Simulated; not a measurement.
# KCrF3: which magnetic order is lowest

Wanted: the moments of KCrF3 and the energy of each order that was tried.

Main program and level: unnamed code; PBEsol with U = 3.5 eV on Cr d; plane-wave spin-polarised DFT, collinear, PAW, self-consistent single point; PAW set soft_1.

## Step 1: Starting point

It takes space group P4/mmm (No. 123, tetragonal). Conventional cell: a = 4.094 Å, b = 4.094 Å, c = 4.601 Å, α = 90.00°, β = 90.00°, γ = 90.00°. K has 12 F at 2.89 to 3.08 Å nearest. Nearest to Cr lie 6 F at 2.05 to 2.30 Å. F has 2 Cr at 2.30 Å and 4 K at 2.89 Å nearest. Nearest to F lie 2 Cr at 2.05 Å and 4 K at 3.08 Å. Farther neighbours and most contacts between anions are not listed.

## Step 2: Start 1: ferro +

The first start has every moment pointing the same way.

File input.yaml:

```yaml
crystal:
  lattice:
    - [4.09361, 0.0, 0.0]
    - [0.0, 4.09361, 0.0]
    - [0.0, 0.0, 4.600637]
  atoms:
    - { symbol: K, position: [0.5, 0.5, 0.5] }
    - { symbol: Cr, position: [0.0, 0.0, 0.0], spin: 3.0 }
    - { symbol: F, position: [0.0, 0.0, 0.5] }
    - { symbol: F, position: [0.0, 0.5, 0.0] }
    - { symbol: F, position: [0.5, 0.0, 0.0] }
magnetization:
  spin_polarized: true
kpoints:
  mp_grid: { grid: [8, 8, 6] }
hamiltonian:
  xc: pbesol
  hubbard:
    sites: [{ species: Cr, l: d, u_eff: 3.5 }]
    projectors: ortho-atomic
  pseudopotentials: { kind: paw, paw: { folder: soft_1 }, xc_functional: pbe }
scf:
  occupations: { method: fermi_dirac, width: 0.05 }
checkpoint:
  write: ground.run
  compress: false
  write_wavefunctions: false
  write_every: 100000
```

The run is started by

```
$ dft run input.yaml --threads 4 --pin off --max-ram 8192MiB --backend cpu --events-out ev --progress --plain --runs-dir out
```

Numbers of over 12 decimals in the logs are rounded to 6 here.

Output:

```text
Engine: dft, aarch64-unknown-linux-gnu
Pseudopotentials: kind: paw
Pseudopotential: K, paw, valence charge 9, recommended cutoff 420 eV (normal), soft_1/K.paw
Pseudopotential: Cr, paw, valence charge 14, recommended cutoff 420 eV (normal), soft_1/Cr.paw
Pseudopotential: F, paw, valence charge 7, recommended cutoff 420 eV (normal), soft_1/F.paw
Functional definition: PBEsol
  exchange = pbesol_x
  correlation = pbesol_c
Crystal: 5 atoms, lattice volume = 77.096 Å³
Basis set: ecut = 420 eV, 1511 PW (Γ)
Bands: 29, of which v1, the nominal top of the filled ones, is band 22 counted from 1 (21 counted from 0)
Symmetry: 16 space group operations
Space group: P4/mmm (ITA 123), of the structure as read, at distance tolerance 4.3e-5 Å
Magnetic group: BNS 123.339 (UNI 999), of the structure as read, at distance tolerance 4.3e-5 Å
k-points: 60 of 384
Non-local potential: K, projectors of the file, l = 0: 3, l = 1: 2, l = 2: 2
Non-local potential: Cr, projectors of the file, l = 0: 3, l = 1: 2, l = 2: 3, l = 3: 1
Non-local potential: F, projectors of the file, l = 0: 2, l = 1: 2, l = 2: 1
PAW form: soft (Blöchl's): semilocal exchange-correlation on the pseudo side does not see the compensation charge
PAW frozen core: K, regenerated for the run's functional, and the local potential with it (the file was generated under x = pbe(κ = 0.804, μ = 0.219515), c = pbe(β = 0.066725))
PAW frozen core: Cr, regenerated for the run's functional, and the local potential with it (the file was generated under x = pbe(κ = 0.804, μ = 0.219515), c = pbe(β = 0.066725))
PAW frozen core: F, regenerated for the run's functional, and the local potential with it (the file was generated under x = pbe(κ = 0.804, μ = 0.219515), c = pbe(β = 0.066725))
PAW one-centre angular grid: K, 110 points (default); XC on 64 Gauss nodes
PAW one-centre angular grid: Cr, 590 points (default); XC on 64 Gauss nodes
PAW one-centre angular grid: F, 110 points (default); XC on 64 Gauss nodes
Initial density: superposition of atomic densities (chi_scale 0.1, normalization cell, long waves kept (reshape's long-wave potential 0.01 eV rms))
Starting moments: Σ|m| = 3 μB on 1 of 5 sites
Initial wavefunctions: pseudopotential atomic-orbital guess
Functional: x = pbesol(κ = 0.804, μ = 0.123457), c = pbesol(β = 0.046)
SCF iter   1: F=—  HF=-7274.926701 eV  |F-HF|=—  |Δ(HF+E_count)|=         —  Δρ=1.43e-1 (↑1.43e-1 ↓1.00e-1)  dr2=3.67e1  dr2_m=1.14e0  M=4.000 μB ∫|m|=4.280 μB  β_m=1.00  ethr=3.10e-3  ⟨swp⟩=6.5  Hψ=14806  notcnv=0
preconditioner: auto → Kerker (q_TF=auto, 2.485 Å⁻¹)  [metal: Δε(μ)=0.090 eV  Ē_g=12.214 eV  σ=0.050 eV  W_gap=0.42  n_scr=18 (ndim 8)  ℏωp=24.7 eV  f_vac=0.012  D(μ)=0.48/eV (n_scr^D=0)]
spin=Collinear: Kerker preconditioning applied to the charge; magnetization (m = ρ↑ − ρ↓) channel mixes plain (no charge-response kernel on spin).
SCF iter   2: F=—  HF=-7268.717825 eV  |F-HF|=—  |Δ(HF+E_count)|=    6.21e0  Δρ=3.02e-2 (↑3.02e-2 ↓2.35e-2)  dr2=2.54e0  dr2_m=6.73e-2  M=4.000 μB ∫|m|=4.195 μB  β_m=1.00  ethr=3.10e-3  ⟨swp⟩=3.2  Hψ=8345  notcnv=0  defer=178
SCF iter   3: F=—  HF=-7268.773910 eV  |F-HF|=—  |Δ(HF+E_count)|=   5.61e-2  Δρ=1.81e-2 (↑1.81e-2 ↓1.42e-2)  dr2=1.01e0  dr2_m=1.60e-2  M=4.000 μB ∫|m|=4.160 μB  β_m=1.00  ethr=3.10e-3  ⟨swp⟩=2.7  Hψ=5543  notcnv=0  defer=177
SCF iter   4: F=—  HF=-7268.745577 eV  |F-HF|=—  |Δ(HF+E_count)|=   2.83e-2  Δρ=1.04e-2 (↑1.04e-2 ↓8.65e-3)  dr2=2.34e-1  dr2_m=3.79e-3  M=4.000 μB ∫|m|=4.131 μB  β_m=0.30  ethr=2.30e-3  ⟨swp⟩=3.8  Hψ=7604  notcnv=0  defer=158
Mixer restart at iter 4: flushing history
spin-set hold released at iteration 4 (site moments contracting): the magnetisation degrees of freedom join the quasi-Newton model from the next iteration; the mixer history was flushed
SCF iter   5: F=—  HF=-7268.853188 eV  |F-HF|=—  |Δ(HF+E_count)|=   1.08e-1  Δρ=8.58e-3 (↑8.58e-3 ↓5.99e-3)  dr2=1.59e-1  dr2_m=7.26e-3  M=4.000 μB ∫|m|=4.119 μB  β_m=0.65  ethr=5.31e-4  ⟨swp⟩=2.2  Hψ=4852  notcnv=0  defer=145
SCF iter   6: F=—  HF=-7269.083450 eV  |F-HF|=—  |Δ(HF+E_count)|=   2.30e-1  Δρ=7.53e-3 (↑7.53e-3 ↓2.57e-3)  dr2=7.68e-2  dr2_m=9.97e-3  M=4.000 μB ∫|m|=4.082 μB  β_m=0.82  ethr=3.61e-4  ⟨swp⟩=2.8  Hψ=5555  notcnv=0  defer=145
SCF iter   7: F=—  HF=-7269.099696 eV  |F-HF|=—  |Δ(HF+E_count)|=   1.62e-2  Δρ=3.08e-3 (↑3.08e-3 ↓2.88e-3)  dr2=2.73e-2  dr2_m=5.39e-4  M=4.000 μB ∫|m|=4.059 μB  β_m=0.77  ethr=1.75e-4  ⟨swp⟩=2.5  Hψ=7079  notcnv=0  defer=148
SCF iter   8: F=—  HF=-7269.096336 eV  |F-HF|=—  |Δ(HF+E_count)|=   3.36e-3  Δρ=1.17e-3 (↑1.17e-3 ↓1.05e-3)  dr2=1.09e-2  dr2_m=3.60e-5  M=4.000 μB ∫|m|=4.059 μB  β_m=0.89  ethr=6.21e-5  ⟨swp⟩=2.0  Hψ=5550  notcnv=0  defer=149
SCF iter   9: F=—  HF=-7269.093297 eV  |F-HF|=—  |Δ(HF+E_count)|=   3.04e-3  Δρ=8.05e-4 (↑8.05e-4 ↓5.24e-4)  dr2=2.91e-3  dr2_m=5.30e-5  M=4.000 μB ∫|m|=4.061 μB  β_m=0.86  ethr=2.47e-5  ⟨swp⟩=2.4  Hψ=4523  notcnv=0  defer=149
[...]
SCF iter  12: F=—  HF=-7269.092236 eV  |F-HF|=—  |Δ(HF+E_count)|=   4.77e-5  Δρ=7.85e-5 (↑7.85e-5 ↓7.60e-5)  dr2=1.57e-5  dr2_m=1.02e-7  M=4.000 μB ∫|m|=4.060 μB  β_m=0.84  ethr=1.17e-7  ⟨swp⟩=2.0  Hψ=5405  notcnv=0  defer=149
SCF iter  13: F=—  HF=-7269.092240 eV  |F-HF|=—  |Δ(HF+E_count)|=   4.12e-6  Δρ=3.15e-5 (↑3.15e-5 ↓2.80e-5)  dr2=3.74e-6  dr2_m=2.80e-8  M=4.000 μB ∫|m|=4.060 μB  β_m=0.92  ethr=3.56e-8  ⟨swp⟩=2.0  Hψ=5065  notcnv=0  defer=149
SCF iter  14: F=—  HF=-7269.092242 eV  |F-HF|=—  |Δ(HF+E_count)|=   2.26e-6  Δρ=7.27e-6 (↑7.27e-6 ↓6.79e-6)  dr2=3.99e-7  dr2_m=2.67e-9  M=4.000 μB ∫|m|=4.060 μB  β_m=0.96  ethr=8.50e-9  ⟨swp⟩=2.0  Hψ=4882  notcnv=0  defer=149
iter 15 met the thresholds in force, and the SCF goes on: an eigenvalue changes by 0.67 meV, over its tolerance of 0.50 meV (output.eigenvalues, Limitations)
SCF iter  15: F=-7269.092243 eV  HF=-7269.092243 eV  |F-HF|=1.86e-8  |Δ(HF+E_count)|=   1.22e-7  Δρ=3.19e-6 (↑3.19e-6 ↓2.87e-6)  dr2=6.22e-8  dr2_m=3.15e-10  M=4.000 μB ∫|m|=4.060 μB  β_m=0.98  ethr=2.27e-10  ⟨swp⟩=2.1  Hψ=6607  notcnv=0
SCF iter  16: F=-7269.092243 eV  HF=-7269.092243 eV  |F-HF|=1.05e-9  |Δ(HF+E_count)|=   3.29e-8  Δρ=1.27e-6 (↑1.27e-6 ↓7.26e-7)  dr2=3.25e-9  dr2_m=1.71e-10  M=4.000 μB ∫|m|=4.060 μB  ethr=1.41e-10  ⟨swp⟩=1.0  Hψ=8968  notcnv=0
SCF 1 converged in 16 iterations: F = -7269.092243 eV  dr2 = 3.25e-9
  greatest PAW one-centre occupation: 1.000 electrons in one spin orbital (limit 2), on the Cr atom at site 1 (counted from 0), in its partial waves of l = 0
Symmetry: 8 space group operations
k-points: 100 of 384
Initial density: read from a saved state, or passed on in memory by an earlier SCF of this step, an earlier step, the calling program or the single point that the run made first
Starting moments: Σ|m| = 3 μB on 1 of 5 sites; this step starts from the density that it was given
Initial wavefunctions: those read from a saved state, or passed on in memory by an earlier step or the calling program
iter 1 solved again at ethr=7.37e-12 eV; its pass at ethr=2.27e-6 eV (dr2=3.24e-9 eV) is discarded
SCF iter   1: F=—  HF=-7269.092243 eV  |F-HF|=—  |Δ(HF+E_count)|=         —  Δρ=1.27e-6 (↑1.27e-6 ↓7.27e-7)  dr2=3.24e-9  dr2_m=1.69e-10  M=4.000 μB ∫|m|=4.060 μB  ethr=7.37e-12  ⟨swp⟩=1.0  Hψ=28930  notcnv=0
preconditioner: auto → Resta (q_TF=auto, 2.485 Å⁻¹)  ε∞=3.7  [insulator: Δε(μ)=0.642 eV  Ē_g=14.896 eV  σ=0.050 eV  W_gap=1.00  n_scr=18 (ndim 8)  ℏωp=24.7 eV  f_vac=0.077  D(μ)=0.00/eV (n_scr^D=0)  ε∞_Penn≈3.7]
spin=Collinear: Resta preconditioning applied to the charge; magnetization (m = ρ↑ − ρ↓) channel mixes plain (no charge-response kernel on spin).
SCF iter   2: F=—  HF=-7269.092243 eV  |F-HF|=—  |Δ(HF+E_count)|=   1.09e-8  Δρ=1.33e-5 (↑1.33e-5 ↓6.58e-6)  dr2=1.29e-7  dr2_m=2.16e-8  M=4.000 μB ∫|m|=4.060 μB  ethr=2.27e-6  ⟨swp⟩=1.0  Hψ=19810  notcnv=0
SCF iter   3: F=-7269.092243 eV  HF=-7269.092243 eV  |F-HF|=3.41e-9  |Δ(HF+E_count)|=   8.55e-9  Δρ=1.74e-6 (↑1.74e-6 ↓1.55e-6)  dr2=3.76e-9  dr2_m=1.70e-10  M=4.000 μB ∫|m|=4.060 μB  ethr=2.27e-10  ⟨swp⟩=1.0  Hψ=12482  notcnv=0
an SCF along what the orbitals of the run's state read of its open shells (or to have them read: on a GPU, or by another smearing), with 8 of the crystal's symmetry operations given up (100 k-points in place of 60), reached no lower state that the run goes on to. This is no proof of a minimum
SCF converged after 16 iterations
an eigenvalue changed by more than its tolerance at an iteration that met the thresholds in force, so the SCF went on 1 time: the last check found none over its tolerance
Magnetization: 4.0000 μB (24.0000 up, 20.0000 down)
Absolute magnetization: 4.0650 μB (∫|ρ↑−ρ↓|, with the PAW one-centre terms)
Spin contamination: 0.0085 ħ² per cell (⟨S²⟩ above its minimum at these occupations)
Per-site moments (μB) at R_I (Å): [(0.0021288, 1.194030), (3.164533, 0.844307), (0.043621, 0.948881), (0.00883594, 0.844307), (0.00883594, 0.844307)]
Free energy (F): -7269.092243 eV
Harris-Foulkes:  -7269.092243 eV  (|F-HF|=1.05e-9)
Internal energy: -7269.092226 eV  (E = F + TS)
E sigma→0 (E₀):  -7269.092234 eV
Entropy (-TS):   -0.000017 eV (-0.003 meV/atom)
Fermi energy:    6.860771 eV
--- Per-component energies (eV) ---
  E_band       = -503.991843
  E_kinetic    = 1142.722299
  E_local      = -4343.898499  (includes V_loc(G=0)·N_el)
  E_nonlocal   = 329.432423
  E_hartree    = 1749.603965
  E_xc         = -472.703063
  E_vxc        = -599.914505  (∫ρ·V_xc dr)
  E_hubbard    = 0.813389  (on-site DFT+U / exact-exchange correction)
  E_vhub       = -6.100558  (the Hubbard potential's part of the band-sum identity)
  E_paw        = -2553.030336  (= ΣΔE_a)
  E_vpaw       = -525.441740  (= ΣTr[D̂ρ^β])
  E_aug_tail   = 0.002686  (compensation charges beyond the density's cutoff)
  E_ewald      = -3122.430302
  E_core_change = 0.395213  (= ΣΔE_core)
  E_smearing   = -0.000017  (= −TS)
  E_closure    = -0.000000  (closes the sum)
  Σ components = -7269.092243   (vs F -7269.092243, Δ=0.00e0)
Occupation matrices written to <dir>
```

Elapsed: 29 s, on 4 threads of Arm Neoverse V1, shared host; peak memory 1.2 GiB; 1.8 min of CPU time.

In the SCF lines HF is the Harris–Foulkes energy and dr2 the Hartree energy of the density residual, in eV; the loop may stop once dr2 is under the threshold and the program's other checks hold. Hψ counts applications of the Hamiltonian.

Site moment by atom:

```
atom  site moment (μB)
  K1              0.00
 Cr2              3.16
  F3              0.04
  F4              0.01
  F5              0.01
```

The run ends ferromagnetic, with moments up to 3.16 μB.

## Step 3: Start 2: antiferro q=(1/2,1/2,1/2) +−

Wavevectors q are in fractions of the reciprocal vectors of the first cell as typed.

Opposed moments come next.

To compare like with like, the orbital state of the lowest run so far is carried over.

This order needs a doubled cell of 10 atoms.

File input.yaml:

```yaml
crystal:
  lattice:
    - [8.18722, 0.0, 0.0]
    - [4.09361, 4.09361, 0.0]
    - [4.09361, 0.0, 4.600637]
  atoms:
    - { symbol: K, position: [0.75, 0.5, 0.5] }
    - { symbol: K, position: [0.25, 0.5, 0.5] }
    - { symbol: Cr, position: [0.0, 0.0, 0.0], spin: 3.0 }
    - { symbol: Cr, position: [0.5, 0.0, 0.0], spin: -3.0 }
    - { symbol: F, position: [0.75, 0.0, 0.5] }
    - { symbol: F, position: [0.25, 0.0, 0.5] }
    - { symbol: F, position: [0.75, 0.5, 0.0] }
    - { symbol: F, position: [0.25, 0.5, 0.0] }
    - { symbol: F, position: [0.25, 0.0, 0.0] }
    - { symbol: F, position: [0.75, 0.0, 0.0] }
magnetization:
  spin_polarized: true
kpoints:
  mp_grid: { grid: [7, 7, 7] }
hamiltonian:
  xc: pbesol
  hubbard:
    occupation_matrices:
      a1_more:
        matrix:
          - [0.9738, 0.0, 0.0, 0.0, 0.0]
          - [0.0, 0.9933, 0.0, 0.0, 0.0]
          - [0.0, 0.0, 0.9933, 0.0, 0.0]
          - [0.0, 0.0, 0.0, 0.1647, 0.0]
          - [0.0, 0.0, 0.0, 0.0, 0.9898]
      a1_less:
        matrix:
          - [0.0723, 0.0, 0.0, 0.0, 0.0]
          - [0.0, 0.0349, 0.0, 0.0, 0.0]
          - [0.0, 0.0, 0.0349, 0.0, 0.0]
          - [0.0, 0.0, 0.0, 0.1127, 0.0]
          - [0.0, 0.0, 0.0, 0.0, 0.0459]
    sites:
      - { site: 2, l: d, u_eff: 3.5, starting_ns: [{ spin: up, occupation_matrix: a1_more }, { spin: down, occupation_matrix: a1_less }] }
      - { site: 3, l: d, u_eff: 3.5, starting_ns: [{ spin: up, occupation_matrix: a1_less }, { spin: down, occupation_matrix: a1_more }] }
    projectors: ortho-atomic
  pseudopotentials: { kind: paw, paw: { folder: soft_1 }, xc_functional: pbe }
scf:
  occupations: { method: fermi_dirac, width: 0.05 }
  lower_state_search: "off"
checkpoint:
  write: ground.run
  compress: false
  write_wavefunctions: false
  write_every: 100000
```

Output:

```text
[...]
Crystal: 10 atoms, lattice volume = 154.192 Å³
Basis set: ecut = 420 eV, 3031 PW (Γ)
Bands: 57, of which v1, the nominal top of the filled ones, is band 44 counted from 1 (43 counted from 0)
Symmetry: 16 space group operations
[...]
k-points: 40 of 343
[...]
Starting moments: Σ|m| = 6 μB on 2 of 10 sites
Starting magnetic order: antiferromagnet; a translation exchanges its spin sublattices: spin-degenerate at every k-point
[...]
SCF iter   1: F=—  HF=-14549.140892 eV  |F-HF|=—  |Δ(HF+E_count)|=         —  Δρ=1.08e-1 (↑1.08e-1 ↓1.08e-1)  dr2=5.50e1  dr2_m=1.56e0  M=0.000 μB ∫|m|=7.613 μB  β_m=1.00  ethr=3.10e-3  ⟨swp⟩=6.6  Hψ=8937  notcnv=0  defer=25
[...]
SCF iter  13: F=-14538.202268 eV  HF=-14538.202268 eV  |F-HF|=5.36e-9  |Δ(HF+E_count)|=   9.72e-9  Δρ=8.40e-7 (↑8.40e-7 ↓8.40e-7)  dr2=4.22e-9  dr2_m=1.32e-10  M=0.000 μB ∫|m|=7.944 μB  ethr=1.14e-10  ⟨swp⟩=2.8  Hψ=4377  notcnv=0
SCF 1 converged in 13 iterations: F = -14538.202268 eV  dr2 = 4.22e-9
[...]
SCF converged after 13 iterations
Magnetization: 0.0000 μB (44.0000 up, 44.0000 down)
Absolute magnetization: 7.9422 μB (∫|ρ↑−ρ↓|, with the PAW one-centre terms)
[...]
Per-site moments (μB) at R_I (Å): [(1.1012213356214875e-17, 1.194030), (-1.101221335621501e-17, 1.194030), (3.150139, 0.844307), (-3.150139, 0.844307), (-1.7986043845912844e-17, 0.948881), (1.7986043845912825e-17, 0.948881), (4.728535513163153e-18, 0.844307), (-4.728535513163068e-18, 0.844307), (-5.186203816396607e-17, 0.844307), (2.2755876270351223e-16, 0.844307)]
Free energy (F): -14538.202268 eV
[...]
Internal energy: -14538.202268 eV  (E = F + TS)
E sigma→0 (E₀):  -14538.202268 eV
Fermi energy:    6.789532 eV
[...]
--- Specified on-site occupations, and those of the state reported ---
  electrons in the specified blocks: 8.8312 specified, 8.8384 found
  site 2 (l=d) ↑: largest change of an orbital's occupation 0.0095; electrons 4.1149 specified, 4.1075 found; spectral distance 0.0100
  site 3 (l=d) ↓: largest change of an orbital's occupation 0.0095; electrons 4.1149 specified, 4.1075 found; spectral distance 0.0100
[...]
Occupation matrices written to <dir>
```

The job ended after 8.7 s (4 threads; peak memory 0.9 GiB).

Site moment by atom:

```
atom  site moment (μB)
  K1              0.00
  K2              0.00
 Cr3              3.15
 Cr4             -3.15
  F5              0.00
  F6              0.00
  F7              0.00
  F8              0.00
  F9              0.00
 F10              0.00
```

The run ends antiferromagnetic, with moments up to 3.15 μB, 1.78 meV an atom below the first run in free energy.

## Step 4: Start 3: antiferro q=(0,1/2,1/2) +−

A self-consistent run from these starting moments shows which magnetic state they lead to.

The shells start from the occupation matrices of the lowest run so far, in the hope that the orders share one orbital state.

The cell is doubled to 10 atoms to hold this order.

This run holds the same structure in another cell (a 8.187 → 4.094 Å, b 5.789 → 8.187 Å, α 62.0 → 48.3°, β 48.3 → 90.0°, γ 45.0 → 90.0°).

File input.yaml:

```yaml
crystal:
  lattice:
    - [4.09361, 0.0, 0.0]
    - [0.0, 8.18722, 0.0]
    - [0.0, 4.09361, 4.600637]
  atoms:
    - { symbol: K, position: [0.5, 0.0, 0.5] }
    - { symbol: K, position: [0.5, 0.5, 0.5] }
    - { symbol: Cr, position: [0.0, 0.0, 0.0], spin: 3.0 }
    - { symbol: Cr, position: [0.0, 0.5, 0.0], spin: -3.0 }
    - { symbol: F, position: [0.0, 0.75, 0.5] }
    - { symbol: F, position: [0.0, 0.25, 0.5] }
    - { symbol: F, position: [0.0, 0.25, 0.0] }
    - { symbol: F, position: [0.0, 0.75, 0.0] }
    - { symbol: F, position: [0.5, 0.0, 0.0] }
    - { symbol: F, position: [0.5, 0.5, 0.0] }
magnetization:
  spin_polarized: true
kpoints:
  mp_grid: { grid: [7, 6, 6] }
hamiltonian:
  xc: pbesol
  hubbard:
    occupation_matrices:
      a1_more:
        matrix:
          - [0.9769, 0.0, 0.0, 0.0, 0.0]
          - [0.0, 0.993, 0.0, 0.0, 0.0]
          - [0.0, 0.0, 0.993, 0.0, 0.0]
          - [0.0, 0.0, 0.0, 0.1552, 0.0]
          - [0.0, 0.0, 0.0, 0.0, 0.9895]
      a1_less:
        matrix:
          - [0.0763, 0.0, 0.0, 0.0, 0.0]
          - [0.0, 0.0369, 0.0, 0.0, 0.0]
          - [0.0, 0.0, 0.0369, 0.0, 0.0]
          - [0.0, 0.0, 0.0, 0.1128, 0.0]
          - [0.0, 0.0, 0.0, 0.0, 0.0488]
    sites:
      - { site: 2, l: d, u_eff: 3.5, starting_ns: [{ spin: up, occupation_matrix: a1_more }, { spin: down, occupation_matrix: a1_less }] }
      - { site: 3, l: d, u_eff: 3.5, starting_ns: [{ spin: up, occupation_matrix: a1_less }, { spin: down, occupation_matrix: a1_more }] }
    projectors: ortho-atomic
  pseudopotentials: { kind: paw, paw: { folder: soft_1 }, xc_functional: pbe }
scf:
  occupations: { method: fermi_dirac, width: 0.05 }
  lower_state_search: "off"
checkpoint:
  write: ground.run
  compress: false
  write_wavefunctions: false
  write_every: 100000
```

Output:

```text
[...]
Crystal: 10 atoms, lattice volume = 154.192 Å³
Basis set: ecut = 420 eV, 3019 PW (Γ)
Bands: 57, of which v1, the nominal top of the filled ones, is band 44 counted from 1 (43 counted from 0)
Symmetry: 8 space group operations
[...]
k-points: 52 of 252
[...]
Starting moments: Σ|m| = 6 μB on 2 of 10 sites
[...]
Free energy (F): -14538.200353 eV
[...]
Internal energy: -14538.200353 eV  (E = F + TS)
E sigma→0 (E₀):  -14538.200353 eV
Fermi energy:    6.655448 eV
[...]
--- Specified on-site occupations, and those of the state reported ---
  electrons in the specified blocks: 8.8386 specified, 8.8368 found
[...]
Occupation matrices written to <dir>
[key lines of the parts left out:]
SCF converged after 15 iterations
Magnetization: 0.0000 μB (44.0000 up, 44.0000 down)
```

Wall time 13 s (4 threads); peak memory 1 GiB; 49 s of CPU time.

Site moment by atom:

```
atom  site moment (μB)
  K1              0.00
  K2              0.00
 Cr3              3.15
 Cr4             -3.15
  F5              0.00
  F6              0.00
  F7              0.00
  F8              0.00
  F9              0.01
 F10             -0.01
```

The run ends antiferromagnetic, with moments up to 3.15 μB, 1.59 meV an atom below the first run in free energy.

(Part 1 of 2 ends here.)

[Logs and program files are shortened in this print: banners, set-up blocks, solver, clock and traceback lines can be left out without a mark of their own.]

[Logs are printed without paths, hosts, clocks, repeated set-up lines and the standing remarks that a program may print on its own settings, such as how far it seeks lower states.]

[Hosts, paths, dates, database ids (printed as entryN), source tags and the programs' standing remarks are cut or masked in the printed files.]

[Where a cell is said to come from a database of computed structures, the database is the Materials Project.]
